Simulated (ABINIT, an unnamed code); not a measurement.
# AgBr (Fm-3m): Bethe-Salpeter spectra with ABINIT, part 2 of 3

How far does the k mesh set the exciton binding of AgBr (Fm-3m)?

ABINIT 10.8.3 and the unnamed code; PBE and many-body steps on it, plane waves. Known limits of the many-body steps: not at the basis limit; d shell near the gap, gap tends to lie low; no spin-orbit coupling; coarse k mesh; bindings not settled in the k mesh.

So far. Step 5 (Excitons): The lowest state lies at 3.116 eV, 0.405 eV under the direct gap. Step 6 (Triplet (no exchange term)): The lowest triplet lies at 3.098 eV; without spin-orbit coupling triplets are dark, so no spectrum is read.

The database entry behind the starting cell differs from later determinations by our own check (about 0.6 % short of the room-temperature cell), so it need not match the best structure at ambient conditions.

## Step 7: Beyond Tamm-Dancoff

Level of this step: Bethe-Salpeter equation on PBE with a scissors shift, plane waves, norm-conserving pseudopotentials (ABINIT).

Input file run.abi:

```
acell 3*1.0 Angstrom
rprim 
  -0.000000000000 2.870150000000 2.870150000000
  2.870150000000 0.000000000000 2.870150000000
  2.870150000000 2.870150000000 0.000000000000
ntypat 2
znucl 47 35
natom 2
typat 1 2
xred 
  0.000000000000 0.000000000000 0.000000000000
  0.500000000000 0.500000000000 0.500000000000
pp_dirpath "pseudos"
pseudos "Ag.upf, Br.upf"
ecut 37
ngkpt 4 4 4
nshiftk 1
shiftk 0 0 0
kptopt 1
chksymbreak 0
istwfk *1
occopt 1
irdwfk 1
optdriver 99
bs_calctype 1
mbpt_sciss 0.917 eV
bs_loband 6
nband 15
bs_exchange_term 1
bs_coulomb_term 11
bs_coupling 1
bs_algorithm 1
bs_freq_mesh 0 8 0.05 eV
zcut 0.15 eV
ecuteps 4
ecutwfn 18.5
inclvkb 2
irdscr 1
indata_prefix "in"
outdata_prefix "out"
tmpdata_prefix "tmp"
```

Started as:

```console
$ OMP_NUM_THREADS=1 mpirun -n 8 abinit run.abi > log
```

Numbers of over 12 decimals in the logs are rounded to 6 here.

What it wrote:

```text
.Version 10.8.3 of ABINIT. v10.8.2 released Aug 2026.

 Symmetries : space group Fm -3 m (#225); Bravais cF (face-center cubic)
[... echo of the input left out ...]
== DATASET  1 ==================================================================
-   mpi_nproc: 8, omp_nthreads: 1 (-1 if OMP is not activated)

--- !DatasetInfo
iteration_state: {dtset: 1, }
dimensions: {natom: 2, nkpt: 8, mband: 15, nsppol: 1, nspinor: 1, nspden: 1, mpw: 1243, }
cutoff_energies: {ecut:  18.5, pawecutdg:  -1.0, }
electrons: {nelect:   2.60000000E+01, charge:   0.00000000E+00, occopt:   1.00000000E+00, tsmear:   1.00000000E-02, }

 Exciton: Calculation of dielectric properties by solving the Bethe-Salpeter equation
 in frequency domain and reciprocal space on a transitions basis set.
 Based on a program developed by L. Reining, V. Olevano, F. Sottile,
 S. Albrecht, and G. Onida. Incorporated in ABINIT by M. Giantomassi.

.Using double precision arithmetic ; gwpc =  8

[... cell and pseudopotentials left out ...]
--------------------------------------------------------------------------------

 ==== K-mesh for the wavefunctions ====
 Number of points in the irreducible wedge :     8
[... list of points left out ...]
 Together with 48 symmetry operations and time-reversal symmetry
 yields    64 points in the full Brillouin Zone.

 ==== Q-mesh for the screening function ====
 Number of points in the irreducible wedge :     8
[... list of points left out ...]
 Together with 48 symmetry operations and time-reversal symmetry
 yields    64 points in the full Brillouin Zone.

 vcoul_init : cutoff-mode = AUXILIARY_FUNCTION
 q-points for optical limit:   1
     1)      0.000010    0.000020    0.000030
 setmesh: FFT mesh size selected  =    24x   24x   24
[...]
q = (  0.996765  0.000000  0.000000) [r.l.u.]
 q = (  0.000000  0.996765  0.000000) [r.l.u.]
 q = (  0.000000  0.000000  0.996765) [r.l.u.]
 q = (  0.000000  0.863224  0.863224) [r.l.u.]
 q = (  0.863224  0.000000  0.863224) [r.l.u.]
 q = (  0.863224  0.863224  0.000000) [r.l.u.]
 Number of electrons calculated from density =   25.9700; Expected =   26.0000
 average of density, n =  0.081382
 r_s =    1.4315
 omega_plasma =   27.5183 [eV]

. Writing resonant excitonic Hamiltonian on file out_BSR; file size=   0.01 [Gb].
. Writing coupling excitonic Hamiltonian on file out_BSC; file size=   0.01 [Gb].
. Direct diagonalization of the full excitonic Hamiltonian, Matrix size= 2048
. Using LAPACK sequential version to solve FHv = ev with H positive definite.
 First excitonic eigenvalue:    3.12 [eV].
 Last  excitonic eigenvalue:   13.28 [eV].

 GW  direct gap       3.52  0.00 [eV]
 EXC direct gap       3.12  0.00 [eV]
 EXC binding energy   0.41  0.00 [eV]

 Excitonic eigenvalues up to the GW energy gap [eV]
*** (  3.12  0.00)
*** (  3.12  0.00)
*** (  3.12  0.00)

 Macroscopic dielectric function:
 omega [eV] <KS_RPA_nlf>  <GW_RPA_nlf>  <BSE>
   0.0000   5.8389   0.0000   4.9871   0.0000   5.4919   0.0000
   0.0500   5.8397   0.0045   4.9875   0.0023   5.4925   0.0036
   0.1000   5.8419   0.0090   4.9886   0.0046   5.4943   0.0071
[...]
0.4000   5.8873   0.0371   5.0117   0.0187   5.5301   0.0291
   0.4500   5.9004   0.0420   5.0183   0.0211   5.5404   0.0329

 Writing KS-RPA macroscopic dielectric function without local fields to file: out_RPA_NLF_MDF
 Writing GW-RPA macroscopic dielectric function without local fields to file: out_GW_NLF_MDF
 Writing EXC Macroscopic dielectric function to file: out_EXC_MDF

== END DATASET(S) ==============================================================
================================================================================

 -outvars: echo values of variables after computation  --------
           etotal      0.0000000000E+00
            nband          15
             nkpt           8
          spgroup         225
 [... the other variables as echoed above ...]

 Calculation completed.
```

This step gave:

* direct gap of the transition levels: 3.521 eV
* transitions in the window: 1024
* lowest state: 3.12 eV
* binding of the lowest state below the direct gap: 0.4009 eV
* Coulomb term of one mesh cell: 0.4143 eV

The binding is 0.97 times the screened Coulomb term of one mesh cell (0.41 eV), so it is not shown settled.

The lowest state lies at 3.120 eV, 0.401 eV under the direct gap.

## Step 8: Dielectric constant by perturbation theory

This step: unnamed code; DFT, PBE, linear response to an electric field, plane waves, PAW.

The response to a uniform field gives ε∞, a yardstick for the screening that GW builds on its mesh.

Input file input.yaml:

```yaml
crystal:
  lattice:
    - [0.0, 2.87015, 2.87015]
    - [2.87015, 0.0, 2.87015]
    - [2.87015, 2.87015, 0.0]
  atoms:
    - { symbol: Ag, position: [0.0, 0.0, 0.0] }
    - { symbol: Br, position: [0.5, 0.5, 0.5] }
kpoints:
  mp_grid: { grid: [6, 6, 6] }
hamiltonian:
  xc: pbe
scf:
  occupations: { method: fixed }
dielectric: {}
```

Started as:

```console
$ dft run input.yaml --threads 8 --pin off --max-ram 18432MiB --backend cpu --events-out ev --progress --plain --runs-dir out
```

What it wrote:

```text
Engine: dft, x86_64-unknown-linux-gnu
Pseudopotentials: kind: paw
Pseudopotential: Ag, paw, valence charge 19, recommended cutoff 420 eV (normal), Ag.paw
Pseudopotential: Br, paw, valence charge 7, recommended cutoff 420 eV (normal), Br.paw
Functional definition: PBE
  parameter kappa = 0.804
  parameter beta = 0.066725
  exchange = pbe_x(kappa = kappa, mu = beta*pi^2/3)
  correlation = pbe_c(beta = beta)
[...]
site 0:
         1.51991   -0.00000   -0.00000
         0.00000    1.51991   -0.00000
         0.00000   -0.00000    1.51991
    site 1:
        -1.51991    0.00000    0.00000
        -0.00000   -1.51991    0.00000
        -0.00000    0.00000   -1.51991
  Z* charge neutrality: 1.822e-4 e pre-enforcement
  solved inside a basis spanned on kpoints, on 6×6×6 k-points, its susceptibility summed on 10×10×10: ε∞ is read to err by 1.6e-2, Z* by 2.0e-2 e (field_mesh: kpoints solves on kpoints); Z* is corrected for what the basis lacks
[key lines of the parts left out:]
SCF converged after 7 iterations
Free energy (F): -10374.347594 eV
Fermi energy:    8.208834 eV
```

Wall time 4.7 s (8 threads); peak memory 0.5 GiB; 29 s of CPU time.

The field response gives a mean ε∞ of 6.13, which the model screening below takes as its input.

## Step 9: Model screening

This step: ABINIT 10.8.3; Bethe-Salpeter equation on PBE with a scissors shift, plane waves, norm-conserving pseudopotentials.

run.abi, as its differences from that of step 7:

```diff
@@ -29,6 +29,6 @@
 bs_exchange_term 1
-bs_coulomb_term 11
-bs_coupling 1
-bs_algorithm 1
-bs_freq_mesh 0 8 0.05 eV
+bs_coulomb_term 21
+bs_coupling 0
+bs_algorithm 2
+bs_freq_mesh 0 10 0.1 eV
 zcut 0.15 eV
@@ -37,3 +37,6 @@
 inclvkb 2
-irdscr 1
+mdf_epsinf 6.13
+irdden 1
+bs_haydock_niter 300
+bs_haydock_tol -0.02 0
 indata_prefix "in"
```

Started as:

```console
$ OMP_NUM_THREADS=1 mpirun -n 8 abinit run.abi > log
```

What it wrote:

```text
.Version 10.8.3 of ABINIT. v10.8.2 released Aug 2026.

 Symmetries : space group Fm -3 m (#225); Bravais cF (face-center cubic)
[... echo of the input left out ...]
== DATASET  1 ==================================================================
-   mpi_nproc: 8, omp_nthreads: 1 (-1 if OMP is not activated)

--- !DatasetInfo
iteration_state: {dtset: 1, }
dimensions: {natom: 2, nkpt: 8, mband: 15, nsppol: 1, nspinor: 1, nspden: 1, mpw: 1243, }
cutoff_energies: {ecut:  18.5, pawecutdg:  -1.0, }
[...]
0.1000   5.8419   0.0090   4.9886   0.0046   5.5519   0.0072
   0.2000   5.8509   0.0182   4.9932   0.0092   5.5590   0.0144
[...]
0.8000   6.0408   0.0810   5.0878   0.0391   5.7083   0.0627
   0.9000   6.0985   0.0941   5.1156   0.0448   5.7530   0.0723

== END DATASET(S) ==============================================================
================================================================================

 -outvars: echo values of variables after computation  --------
           etotal      0.0000000000E+00
            nband          15
             nkpt           8
          spgroup         225
 [... the other variables as echoed above ...]

 Calculation completed.
```

This step gave:

```
direct gap of the transition levels : 3.521 eV
transitions in the window           : 1024
Coulomb term of one mesh cell       : 0.4613 eV
```

The ε₂ has structure finer than the step of the table below, so its rows give means over 0.5 eV, whole bins alone (the curve runs from 0 to 10 eV). Peaks (eV: height): BSE 3.10: 8.23, 4.10: 17.1, 5.00: 16.5; no electron-hole interaction 3.50: 6.10, 4.60: 15.8, 5.40: 18.6, 6.20: 9.24; Kohn-Sham, no shift 2.60: 6.21, 3.70: 15.4, 4.50: 18.8, 5.30: 9.04.

Mean over the three Cartesian directions of q; broadening 0.15 eV; transition window only. Limits: finite bands, cutoff and mesh; d shell near the gap, gap tends to lie low; no spin-orbit coupling; coarse k mesh; exciton not shown settled in the k mesh. The ε₂ by photon energy; means over each step:

| photon energy (eV) | BSE | no electron-hole interaction | Kohn-Sham, no shift |
| --- | --- | --- | --- |
| 0.5 | 0.0375 | 0.0237 | 0.0478 |
| 1.0 | 0.0839 | 0.0512 | 0.111 |
| 1.5 | 0.155 | 0.0884 | 0.226 |
| 2.0 | 0.304 | 0.149 | 0.617 |
| 2.5 | 0.883 | 0.277 | 3.67 |
| 3.0 | 5.14 | 0.818 | 2.23 |
| 3.5 | 3.08 | 3.95 | 8.60 |
| 4.0 | 11.7 | 2.21 | 6.81 |
| 4.5 | 5.86 | 9.97 | 13.5 |
| 5.0 | 13.0 | 6.40 | 7.88 |
| 5.5 | 6.48 | 13.6 | 4.98 |
| 6.0 | 3.64 | 7.78 | 2.47 |
| 6.5 | 2.28 | 4.02 | 1.74 |
| 7.0 | 1.49 | 2.37 | 2.26 |
| 7.5 | 1.98 | 1.65 | 3.01 |
| 8.0 | 2.72 | 2.56 | 2.34 |
| 8.5 | 2.37 | 2.92 | 2.37 |
| 9.0 | 1.96 | 2.22 | 1.61 |
| 9.5 | 1.44 | 2.39 | 1.32 |

## Step 10: Empty states on the mesh, 6×6×6 mesh, 27 bands

This step: DFT, PBE, plane waves, norm-conserving pseudopotentials.

Input file run.abi:

```
acell 3*1.0 Angstrom
rprim 
  -0.000000000000 2.870150000000 2.870150000000
  2.870150000000 0.000000000000 2.870150000000
  2.870150000000 2.870150000000 0.000000000000
ntypat 2
znucl 47 35
natom 2
typat 1 2
xred 
  0.000000000000 0.000000000000 0.000000000000
  0.500000000000 0.500000000000 0.500000000000
pp_dirpath "pseudos"
pseudos "Ag.upf, Br.upf"
ecut 37
ngkpt 6 6 6
nshiftk 1
shiftk 0.11 0.21 0.31
kptopt 3
chksymbreak 0
iscf -2
irdden 1
istwfk *1
nband 27
nbdbuf 4
tolwfr 1e-09
nstep 60
prtvol 0
indata_prefix "in"
outdata_prefix "out"
tmpdata_prefix "tmp"
```

What it wrote:

```text
.Version 10.8.3 of ABINIT. v10.8.2 released Aug 2026.

 Symmetries : space group Fm -3 m (#225); Bravais cF (face-center cubic)
[... echo of the input left out ...]
== DATASET  1 ==================================================================
-   mpi_nproc: 8, omp_nthreads: 1 (-1 if OMP is not activated)

--- !DatasetInfo
iteration_state: {dtset: 1, }
dimensions: {natom: 2, nkpt: 216, mband: 27, nsppol: 1, nspinor: 1, nspden: 1, mpw: 3463, }
cutoff_energies: {ecut:  37.0, pawecutdg:  -1.0, }
[...]
0.07741    0.07761    0.10793    0.10960    0.11280    0.20981    0.53566    0.54191
   0.54454    0.59374    0.59930    0.61285    0.61998    0.66377    0.67875    0.82870
   1.08818    1.09367    1.09624
 prteigrs : prtvol=0 or 1, do not print more k-points.

== END DATASET(S) ==============================================================
================================================================================

 -outvars: echo values of variables after computation  --------
            nband          27
             nkpt         216
          spgroup         225
 [... the other variables as echoed above ...]

 Calculation completed.
```

Numbers from this step:

| Item | Value |
| --- | --- |
| gap | 0.8215 eV |
| k of the valence top | -0.4817, -0.465, -0.4483 |
| k of the conduction bottom | 0.0183, 0.035, 0.0517 |
| least direct gap | 2.640 eV |
| k points computed | 216 |
| lowest point of the top converged band, above the valence top | 13.58 eV |

On this mesh the gap is 0.822 eV.

## Step 11: Denser, shifted k mesh (6×6×6)

This step: Bethe-Salpeter equation on PBE with a scissors shift, plane waves, norm-conserving pseudopotentials.

run.abi, as its differences from that of step 10:

```diff
@@ -20,10 +20,23 @@
 chksymbreak 0
-iscf -2
+istwfk *1
+occopt 1
+irdwfk 1
+optdriver 99
+bs_calctype 1
+mbpt_sciss 0.917 eV
+bs_loband 6
+nband 15
+bs_exchange_term 1
+bs_coulomb_term 21
+bs_coupling 0
+bs_algorithm 2
+bs_freq_mesh 0 10 0.1 eV
+zcut 0.15 eV
+ecuteps 3
+ecutwfn 18.5
+inclvkb 2
+mdf_epsinf 6.13
 irdden 1
-istwfk *1
-nband 27
-nbdbuf 4
-tolwfr 1e-09
-nstep 60
-prtvol 0
+bs_haydock_niter 300
+bs_haydock_tol -0.02 0
 indata_prefix "in"
```

What it wrote:

```text
.Version 10.8.3 of ABINIT. v10.8.2 released Aug 2026.

 Symmetries : space group Fm -3 m (#225); Bravais cF (face-center cubic)
[... echo of the input left out ...]
== DATASET  1 ==================================================================
-   mpi_nproc: 8, omp_nthreads: 1 (-1 if OMP is not activated)

--- !DatasetInfo
iteration_state: {dtset: 1, }
dimensions: {natom: 2, nkpt: 216, mband: 15, nsppol: 1, nspinor: 1, nspden: 1, mpw: 1243, }
cutoff_energies: {ecut:  18.5, pawecutdg:  -1.0, }
[...]
0.1000   5.0711   0.0060   4.4131   0.0033   4.9066   0.0051
   0.2000   5.0771   0.0121   4.4164   0.0066   4.9117   0.0102
[...]
0.8000   5.2026   0.0527   4.4840   0.0278   5.0166   0.0436
   0.9000   5.2401   0.0607   4.5038   0.0317   5.0476   0.0500

== END DATASET(S) ==============================================================
================================================================================

 -outvars: echo values of variables after computation  --------
           etotal      0.0000000000E+00
            nband          15
             nkpt         216
          spgroup         225
 [... the other variables as echoed above ...]

 Calculation completed.
```

This step gave:

```
direct gap of the transition levels : 3.557 eV
transitions in the window           : 3456
Coulomb term of one mesh cell       : 0.3075 eV
```

## Step 12: Empty states on the mesh, 8×8×8 mesh, 27 bands

This step: DFT, PBE, plane waves, norm-conserving pseudopotentials.

Input file run.abi:

```
acell 3*1.0 Angstrom
rprim 
  -0.000000000000 2.870150000000 2.870150000000
  2.870150000000 0.000000000000 2.870150000000
  2.870150000000 2.870150000000 0.000000000000
ntypat 2
znucl 47 35
natom 2
typat 1 2
xred 
  0.000000000000 0.000000000000 0.000000000000
  0.500000000000 0.500000000000 0.500000000000
pp_dirpath "pseudos"
pseudos "Ag.upf, Br.upf"
ecut 37
ngkpt 8 8 8
nshiftk 1
shiftk 0.11 0.21 0.31
kptopt 3
chksymbreak 0
iscf -2
irdden 1
istwfk *1
nband 27
nbdbuf 4
tolwfr 1e-09
nstep 60
prtvol 0
indata_prefix "in"
outdata_prefix "out"
tmpdata_prefix "tmp"
```

What it wrote:

```text
.Version 10.8.3 of ABINIT. v10.8.2 released Aug 2026.

 Symmetries : space group Fm -3 m (#225); Bravais cF (face-center cubic)
[... echo of the input left out ...]
== DATASET  1 ==================================================================
-   mpi_nproc: 8, omp_nthreads: 1 (-1 if OMP is not activated)

--- !DatasetInfo
iteration_state: {dtset: 1, }
dimensions: {natom: 2, nkpt: 512, mband: 27, nsppol: 1, nspinor: 1, nspden: 1, mpw: 3475, }
cutoff_energies: {ecut:  37.0, pawecutdg:  -1.0, }
[...]
0.07738    0.07750    0.10842    0.10940    0.11130    0.20767    0.53928    0.54325
   0.54471    0.59620    0.60110    0.61330    0.61732    0.66169    0.67153    0.82634
   1.09413    1.09724    1.09877
 prteigrs : prtvol=0 or 1, do not print more k-points.

== END DATASET(S) ==============================================================
================================================================================

 -outvars: echo values of variables after computation  --------
            nband          27
             nkpt         512
          spgroup         225
 [... the other variables as echoed above ...]

 Calculation completed.
```

Numbers from this step:

| Property | Result |
| --- | --- |
| gap | 0.7573 eV |
| k of the valence top | -0.4862, -0.4737, -0.4612 |
| k of the conduction bottom | 0.0138, 0.0263, 0.0388 |
| least direct gap | 2.622 eV |
| k points computed | 512 |
| lowest point of the top converged band, above the valence top | 13.38 eV |

On this mesh the gap is 0.757 eV.

## Step 13: Denser, shifted k mesh (8×8×8)

This step: Bethe-Salpeter equation on PBE with a scissors shift, plane waves, norm-conserving pseudopotentials.

run.abi, as its differences from that of step 12:

```diff
@@ -20,10 +20,23 @@
 chksymbreak 0
-iscf -2
+istwfk *1
+occopt 1
+irdwfk 1
+optdriver 99
+bs_calctype 1
+mbpt_sciss 0.917 eV
+bs_loband 8
+nband 15
+bs_exchange_term 1
+bs_coulomb_term 21
+bs_coupling 0
+bs_algorithm 2
+bs_freq_mesh 0 10 0.1 eV
+zcut 0.15 eV
+ecuteps 3
+ecutwfn 18.5
+inclvkb 2
+mdf_epsinf 6.13
 irdden 1
-istwfk *1
-nband 27
-nbdbuf 4
-tolwfr 1e-09
-nstep 60
-prtvol 0
+bs_haydock_niter 300
+bs_haydock_tol -0.02 0
 indata_prefix "in"
```

What it wrote:

```text
.Version 10.8.3 of ABINIT. v10.8.2 released Aug 2026.

 Symmetries : space group Fm -3 m (#225); Bravais cF (face-center cubic)
[... echo of the input left out ...]
== DATASET  1 ==================================================================
-   mpi_nproc: 8, omp_nthreads: 1 (-1 if OMP is not activated)

--- !DatasetInfo
iteration_state: {dtset: 1, }
dimensions: {natom: 2, nkpt: 512, mband: 15, nsppol: 1, nspinor: 1, nspden: 1, mpw: 1243, }
cutoff_energies: {ecut:  18.5, pawecutdg:  -1.0, }
[...]
0.1000   4.7497   0.0057   4.1338   0.0031   4.5826   0.0047
   0.2000   4.7554   0.0114   4.1369   0.0062   4.5873   0.0095
[...]
0.8000   4.8736   0.0495   4.2006   0.0262   4.6847   0.0404
   0.9000   4.9088   0.0571   4.2192   0.0299   4.7134   0.0463

== END DATASET(S) ==============================================================
================================================================================

 -outvars: echo values of variables after computation  --------
           etotal      0.0000000000E+00
            nband          15
             nkpt         512
          spgroup         225
 [... the other variables as echoed above ...]

 Calculation completed.
```

Numbers from this step:

| Item | Value |
| --- | --- |
| direct gap of the transition levels | 3.539 eV |
| transitions in the window | 6144 |
| Coulomb term of one mesh cell | 0.2306 eV |

(Continued in part 3 of 3.)

[Paths, hosts, dates, memory and timing lines, banners, echoed tables and standing remarks are left out of the program output.]

[Logs are printed without paths, hosts, clocks, repeated set-up lines and the standing remarks that a program may print on its own settings, such as how far it seeks lower states.]

[Runs of the session that timed out or met a known fault of the program may be left out.]

[Hosts, paths, dates, database ids (printed as entryN), source tags and the programs' standing remarks are cut or masked in the printed files.]

[G0W0 gaps are taken among the corrected bands and points alone; a level outside them can change the order at an edge.]

[Where the unnamed code stands beside ABINIT at settings called matched, ABINIT's density can come from a denser mesh and the files from another edition; pairs whose starting gaps differed by over 0.03 eV were left out, so agreement reads better than it is.]
